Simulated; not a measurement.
# Monolayer T-HfS2, strain -4 %: surface electronic structure, part 2 of 3

Wanted: the bands by layer, the work function or ionisation potential, and valence spectra of monolayer T-HfS2, strain -4 %. Spin–orbit coupling is left out of the bands unless a step names it.

DFT, PBEsol, plane-wave PAW, scalar-relativistic; PAW set soft_1.

So far, gap on the k-mesh (eV): step 3 (relaxation) 0.689.

### 4. Layer-resolved bands, DOS and potential

The main run: bands along the zone's path, the projected DOS and the planar potential.

File input.yaml:

```yaml
crystal:
  lattice:
    - [3.4940776128, 0.0, 0.0]
    - [-1.7470388064, 3.0259599754, 0.0]
    - [0.0, 0.0, 17.8588062143]
  atoms:
    - { symbol: S, position: [0.3333333333, 0.6666666667, 0.5833171381] }
    - { symbol: Hf, position: [0.0, 0.0, 0.5] }
    - { symbol: S, position: [0.6666666667, 0.3333333333, 0.4166828619] }
kpoints:
  mp_grid: { grid: [12, 12, 1] }
scf:
  occupations: { method: fermi_dirac, width: 0.02 }
  n_extra_bands: 8
hamiltonian:
  xc: pbesol
  pseudopotentials: { kind: paw, paw: { folder: soft_1 }, xc_functional: pbe }
output:
  forces: true
  write_potential: true
  volumetric_format: []
  dos:
    projected: true
    de: 0.05
    e_range: [-30, 12]
    method: { smearing: { sigma: 0.12, scheme: gaussian } }
  eigenstates:
    kpoints:
      - [0.33333333, 0.33333333, 0.0]
      - [0.31666667, 0.31666667, 0.0]
      - [0.3, 0.3, 0.0]
      - [0.28333333, 0.28333333, 0.0]
      - [0.26666667, 0.26666667, 0.0]
      - [0.25, 0.25, 0.0]
      # [... 40 more points ...]
      - [0.36666667, 0.26666667, 0.0]
      - [0.35, 0.3, 0.0]
    e_range: [-8.0, 6.0]
    unfold:
      supercell_matrix: [[1, 0, 0], [0, 1, 0], [0, 0, 1]]
      layers:
        axis: 3
        edges: [0.192704, 0.437512, 0.466403, 0.533597, 0.562487, 0.807296]
```

Launch:

```
$ dft run input.yaml --threads 4 --pin off --max-ram 11264MiB --backend cpu --events-out ev --progress --plain --runs-dir out
```

Numbers of over 12 decimals in the logs are rounded to 6 here.

The program printed:

```text
[...]
Crystal: 3 atoms, lattice volume = 188.820 Å³
Basis set: ecut = 420 eV, 3689 PW (Γ), exchange–correlation on 48×48×240 points (8 copies of the dense FFT grid, shifted against one another)
Bands: 27, of which v1, the nominal top of the filled ones, is band 19 counted from 1 (18 counted from 0)
Symmetry: 12 space group operations
[...]
k-points: 19 of 144
[...]
SCF iter   1: F=—  HF=-17374.011433 eV  |F-HF|=—  |Δ(HF+E_count)|=         —  Δρ=2.91e-2  dr2=2.32e0  ethr=3.10e-3  ⟨swp⟩=9.8  Hψ=3183  notcnv=0
[...]
SCF iter   9: F=-17373.254400 eV  HF=-17373.254400 eV  |F-HF|=1.22e-8  |Δ(HF+E_count)|=   5.17e-7  Δρ=2.03e-6  dr2=1.50e-8  ethr=2.63e-10  ⟨swp⟩=20.4  Hψ=5270  notcnv=0
SCF 1 converged in 9 iterations: F = -17373.254400 eV  dr2 = 1.50e-8
[...]
SCF converged after 9 iterations
Free energy (F): -17373.254400 eV
[...]
Internal energy: -17373.254400 eV  (E = F + TS)
E sigma→0 (E₀):  -17373.254400 eV
Fermi energy:    -0.554276 eV
[...]
--- Forces (eV/Å), atoms counted from 1 ---
  atom   1  S     -0.00000000     0.00000000     0.05431622
  atom   2  Hf     0.00000000     0.00000000     0.00000000
  atom   3  S     -0.00000000    -0.00000000    -0.05431622
  max |Σ_I F_I| component: 5.55e-17 eV/Å
--- Band table (eV; the first three rows and the last of 19) ---
  k-point 0: bands = [... 15 lower, -3.6252, -2.2564, -0.8999, -0.8999, 0.9943, 0.9943, 1.4598, 4.3519, ... 4 higher]
  k-point 1: bands = [... 15 lower, -3.5800, -2.0248, -1.5044, -1.1448, 0.9935, 1.2909, 1.6469, 4.2319, ... 4 higher]
  k-point 2: bands = [... 15 lower, -3.4773, -2.6544, -1.7575, -1.5778, 0.7344, 1.8668, 2.0713, 3.8871, ... 4 higher]
  k-point 18: bands = [... 15 lower, -4.8148, -3.1902, -3.1902, -3.0855, 1.9849, 2.5254, 2.5254, 5.0826, ... 4 higher]
```

It took 15 s on 4 threads of Intel Xeon at 2.50GHz (Skylake/Cascade Lake), shared host; peak memory 0.54 GiB.

Numbers from this step:

- free energy: -17373.2544 eV
- Fermi energy: -0.5543 eV
- gap on the k-mesh: 0.7013 eV
- zero of energy: valence-band maximum
- share of occupied states in no projected shell: 0.0049 of the occupied states in the window
- ionisation potential, upper face: 6.029 eV
- upper vacuum level less the lowest empty level (Kohn–Sham affinity): 5.328 eV
- ionisation potential, lower face: 6.029 eV

A(k,E), total over k along the path and E. Zero: valence-band maximum.

Ten even steps from '0' (0.0 eV⁻¹) to '9' (3.8 eV⁻¹), each cell a mean:
```
001444467531113443300001100000
003434200000000000002775784000
230000130000000000386100014862
632000004300000057500000000026
345753210243224730000000000033
000124778889987200000000000300
000000000000100344100000023000
000000000000000000334432310000
000000000000100000000001000000
000000000137774200000000000000
000001345870006687522222000000
000442133324442300256544531000
543103444000000030000122255445
788985324345654356445566668888
003344431342123411444233322310
884335863100000044444443444468
543443024410001333441000000036
000000000023333100003300012410
000000000000000000000033420000
000000000000000000000000000000
000000000000000000000000000000
000000000000000000000000000000
```
Columns: k along the path (Å⁻¹) from 0 to 2.84; rows upwards: E (eV) from -7.35 to 5.18.

A(k,E), top over k along the path and E. Zero: valence-band maximum.

Values in eV⁻¹, 12 rows by 16 columns, each cell a mean:
```
0.01 0.14 0.25 0.26 0.38 0.23 0.13 0.17 0.24 0.20 0.04 0.09 0.06 0.08 0.03 0.01
0.21 0.03 0.01 0.07 0.13 0.02 0.01 0.01 0.03 0.22 0.22 0.06 0.01 0.03 0.15 0.24
0.13 0.27 0.31 0.28 0.28 0.32 0.25 0.26 0.31 0.07 0.01 0.00 0.00 0.00 0.05 0.10
0.00 0.01 0.02 0.06 0.08 0.13 0.17 0.14 0.16 0.18 0.07 0.01 0.01 0.12 0.13 0.01
0.00 0.00 0.01 0.01 0.01 0.03 0.29 0.08 0.02 0.02 0.12 0.18 0.17 0.06 0.01 0.00
0.01 0.01 0.05 0.27 0.38 0.70 0.41 0.66 0.59 0.50 0.21 0.16 0.16 0.02 0.01 0.01
0.22 0.32 0.32 0.33 0.47 0.21 0.29 0.22 0.25 0.12 0.42 0.46 0.46 0.54 0.32 0.23
0.66 0.72 0.73 0.46 0.28 0.33 0.34 0.35 0.27 0.47 0.49 0.51 0.51 0.54 0.74 0.68
0.72 0.38 0.42 0.53 0.36 0.10 0.02 0.03 0.25 0.42 0.37 0.32 0.31 0.32 0.32 0.68
0.16 0.25 0.10 0.02 0.10 0.24 0.20 0.22 0.17 0.03 0.18 0.23 0.12 0.20 0.26 0.17
0.01 0.01 0.00 0.00 0.00 0.00 0.01 0.01 0.00 0.00 0.01 0.02 0.11 0.05 0.01 0.01
0.00 0.00 0.00 0.00 0.00 0.00 0.00 0.00 0.00 0.00 0.00 0.00 0.00 0.00 0.00 0.00
```
Columns: k along the path (Å⁻¹) from 0 to 2.84; rows upwards: E (eV) from -7.35 to 5.18.

A(k,E), middle over k along the path and E. Zero: valence-band maximum.

Values in eV⁻¹, 12 rows by 16 columns, each cell a mean:
```
0.04 0.71 0.86 0.53 0.50 0.26 0.06 0.16 0.31 0.27 0.08 0.71 1.15 1.01 0.13 0.03
0.76 0.17 0.05 0.27 0.33 0.02 0.01 0.02 0.06 0.63 0.97 0.57 0.09 0.37 1.02 0.92
0.59 0.74 0.73 0.63 0.65 0.68 0.32 0.48 0.73 0.22 0.02 0.01 0.01 0.01 0.14 0.43
0.01 0.02 0.04 0.15 0.20 0.44 0.80 0.56 0.42 0.39 0.13 0.02 0.02 0.19 0.25 0.01
0.01 0.01 0.01 0.01 0.01 0.01 0.05 0.02 0.01 0.03 0.21 0.29 0.26 0.09 0.01 0.01
0.01 0.01 0.02 0.09 0.14 0.22 0.07 0.16 0.21 0.18 0.08 0.06 0.05 0.01 0.01 0.01
0.09 0.13 0.12 0.16 0.20 0.09 0.15 0.11 0.09 0.05 0.17 0.21 0.22 0.25 0.17 0.10
0.46 0.47 0.48 0.28 0.23 0.46 0.53 0.53 0.31 0.30 0.38 0.41 0.40 0.42 0.47 0.45
0.40 0.28 0.35 0.56 0.49 0.13 0.03 0.05 0.34 0.51 0.27 0.16 0.12 0.13 0.17 0.37
0.07 0.11 0.05 0.02 0.15 0.34 0.30 0.32 0.25 0.04 0.18 0.18 0.09 0.14 0.15 0.08
0.00 0.00 0.00 0.00 0.00 0.01 0.01 0.01 0.01 0.00 0.00 0.02 0.08 0.04 0.01 0.00
0.00 0.00 0.00 0.00 0.00 0.00 0.00 0.00 0.00 0.00 0.00 0.00 0.00 0.00 0.00 0.00
```
Columns: k along the path (Å⁻¹) from 0 to 2.84; rows upwards: E (eV) from -7.35 to 5.18.

Peaks of A(k,E) at the labelled points: for each region the eleven nearest the zero at most, each over 6 % of that point's highest, and the highest may be left out; weight and spread sum the levels within three half widths or 0.3 eV, so near peaks share levels. Peaks of the spectral function, the first 40 of 61 rows:

```csv
point,weight on,E (eV),A (1/eV),weight near the peak,rms spread of levels (eV)
K,total,-4.13,7.008,3,0.103
K,total,-3.91,13.06,3,0.103
K,total,-2.29,13.78,3,0.049
K,total,-2.19,8.912,3,0.049
K,total,2.89,6.479,1,0
K,total,3.43,12.79,2,0
K,top,-4.13,2.236,0.88,0.105
K,top,-3.91,3.654,0.88,0.105
K,top,-2.29,3.93,0.944,0.052
K,top,-2.19,3.174,0.944,0.052
K,top,2.89,0.576,0.088,0
K,top,3.43,1.976,0.309,0
K,middle,-4.13,0.742,0.451,0.09
K,middle,-3.91,2.28,0.451,0.09
K,middle,-2.29,3.415,0.579,0.029
K,middle,2.89,3.556,0.55,0
K,middle,3.43,6.463,1.01,0
Γ,total,-4.73,6.35,1,0
Γ,total,-2.73,12.35,2,0
Γ,total,-1.35,6.397,1,0
Γ,total,0.01,12.6,2,0
Γ,total,1.89,12.45,2,0
Γ,total,2.37,6.435,1,0
Γ,top,-4.73,1.592,0.251,0
Γ,top,-2.73,2.489,0.403,0
Γ,top,-1.35,1.884,0.295,0
Γ,top,0.01,4.72,0.75,0
Γ,top,1.89,1.125,0.178,0
Γ,top,2.37,1.527,0.24,0
Γ,middle,-4.73,2.325,0.366,0
Γ,middle,-2.73,4.004,0.649,0
Γ,middle,-1.35,0.907,0.141,0
Γ,middle,0.01,0.579,0.091,0
Γ,middle,1.89,6.394,1.031,0
Γ,middle,2.37,1.533,0.232,0
M,total,-5.33,6.377,1,0
M,total,-3.49,6.442,1,0
M,total,-2.85,6.81,2,0.094
M,total,-2.67,6.818,2,0.094
M,total,-1.65,6.435,1,0
```

The DOS has structure finer than the step of the table below, so its rows give means over 1 eV, whole bins alone (the curve runs from -15.1 to 5.77 eV). Peaks (eV: height): total -11.7: 47.2, -2.6: 6.93; Hf 4f -11.7: 46.3; S 3p -3.7: 3.64, -2.6: 4.60, -1.5: 3.42, 5.5: 0.893; S 3s -12.1: 4.67, -11.5: 2.45; Hf 5d -2.6: 2.09, 3.5: 1.71, 4.1: 2.51, 4.5: 2.78.

* holds the states left over by the projection beside any projected weight of its own. Table of DOS by E, zero at the valence-band maximum; means over each step; values in states/eV/cell:

```csv
E (eV),total,Hf 4f,S 3p,S 3s,Hf 5d,Hf 6s,Hf 6p*
-14,0.00316,0,5.3e-5,0.00177,6.7e-6,0.00132,2.8e-6
-13,0.603,0.0183,0.0136,0.370,0.00728,0.189,0.00416
-12,15.9,13.2,0.0518,2.05,0.413,0.117,0.0262
-11,1.54,0.765,0.00914,0.666,0.0741,0.0164,0.0121
-10,0,0,0,0,0,0,0
-9,0,0,0,0,0,0,0
-8,0,0,0,0,0,0,0
-7,0,0,0,0,0,0,0
-6,0.00294,0,0.00167,2.6e-5,8.1e-4,3.9e-4,3.4e-5
-5,0.972,7.5e-4,0.573,0.0328,0.244,0.109,0.0126
-4,2.71,0.00216,1.86,0.102,0.582,0.108,0.0549
-3,3.42,0.00336,2.31,0.0702,0.958,0.0294,0.0544
-2,2.57,0.00549,2.03,0.0721,0.385,0.0177,0.0548
-1,2.20,0.00816,1.95,0.0249,0.170,0.00610,0.0418
0,0.134,7.2e-4,0.119,4.4e-4,0.0119,2.6e-4,0.00210
1,0.758,3.7e-4,0.188,0.0141,0.512,0.0140,0.0296
2,1.46,0.00121,0.332,0.00829,1.04,0.00989,0.0651
3,1.53,0.00160,0.391,0.00265,1.04,0.0117,0.0836
4,1.85,9.1e-4,0.225,0.00691,1.46,0.0784,0.0769
5,2.12,2.6e-4,0.466,0.0919,1.16,0.0589,0.345
```

This run's widths, added to any smearing of the DOS itself: Gaussian 0.2 eV, Lorentzian 0.1 eV plus 0.05 an eV of depth. Table of intensity by binding energy, zero at the valence-band maximum; values in % of the maximum within 13 eV:

```csv
binding energy (eV),21.2 eV,60 eV,1486.7 eV,8047.8 eV,9251.7 eV
-1,0.760,0.602,0.109,0.192,0.205
0,4.24,3.00,0.210,0.435,0.466
1,43.3,29.9,1.17,2.96,3.21
2,36.1,24.0,1.20,4.62,5.12
3,60.8,37.5,2.09,9.53,10.5
4,46.3,30.0,1.75,8.35,9.44
5,17.3,11.2,0.902,4.06,4.66
6,1.96,1.73,0.493,0.863,0.932
7,0.753,1.21,0.651,0.847,0.884
8,0.426,1.44,1.02,1.21,1.25
9,0.279,2.34,1.86,2.14,2.20
10,0.198,5.41,4.54,5.15,5.28
11,-,28.3,23.0,26.9,27.7
12,-,89.2,79.3,86.9,88.4
13,-,17.1,9.93,16.4,17.9
14,-,4.33,2.95,4.15,4.43
15,-,1.87,1.39,1.78,1.87
```

Maxima picked by a test of local sharpness, so broad peaks and shoulders can be missing; peaks within 0.45 eV of a curve's cut are left out. Valence peaks, by row:

```csv
photon energy (eV),binding energy (eV),height (% of the maximum within 13 eV),main shell,its share (%)
21.2,3.704,61.68,S 3p,65.42
21.2,2.654,100,S 3p,56.9
21.2,1.554,55.48,S 3p,83.6
60,11.8,100,Hf 4f,66.6
60,3.704,39.56,S 3p,73
60,2.654,61.12,S 3p,66.63
60,1.554,38.34,S 3p,86.58
1487,11.75,100,Hf 4f,97.08
8048,11.8,100,Hf 4f,74.57
8048,3.754,9.274,Hf 5d,63.57
8048,2.654,15.45,Hf 5d,76.17
8048,1.504,5.025,Hf 5d,49.4
9252,11.8,100,Hf 4f,69.9
9252,3.754,10.38,Hf 5d,62.1
9252,2.654,17.03,Hf 5d,75.57
9252,1.504,5.549,Hf 5d,48.92
```

From the valence-band maximum. The planar mean, electrostatic potential by z:

```csv
z (Å),"planar mean, electrostatic potential (eV)"
0,6.03
1,6.03
2,6.03
3,6.03
4,6.03
5,6.01
6,5.60
7,-2.84
8,-6.36
9,-9.54
10,-6.68
11,-0.619
12,5.75
13,6.02
14,6.03
15,6.03
16,6.03
17,6.03
```

(Part 2 of 3 ends here.)

[Logs are printed without paths, hosts, clocks, repeated set-up lines and the standing remarks that a program may print on its own settings, such as how far it seeks lower states.]

[Hosts, paths, dates, database ids (printed as entryN), source tags and the programs' standing remarks are cut or masked in the printed files.]

[Maps of the electrostatic potential energy from the program leave out the sawtooth potential of an applied field or a dipole correction, so their vacuum need not be flat; work functions include it.]
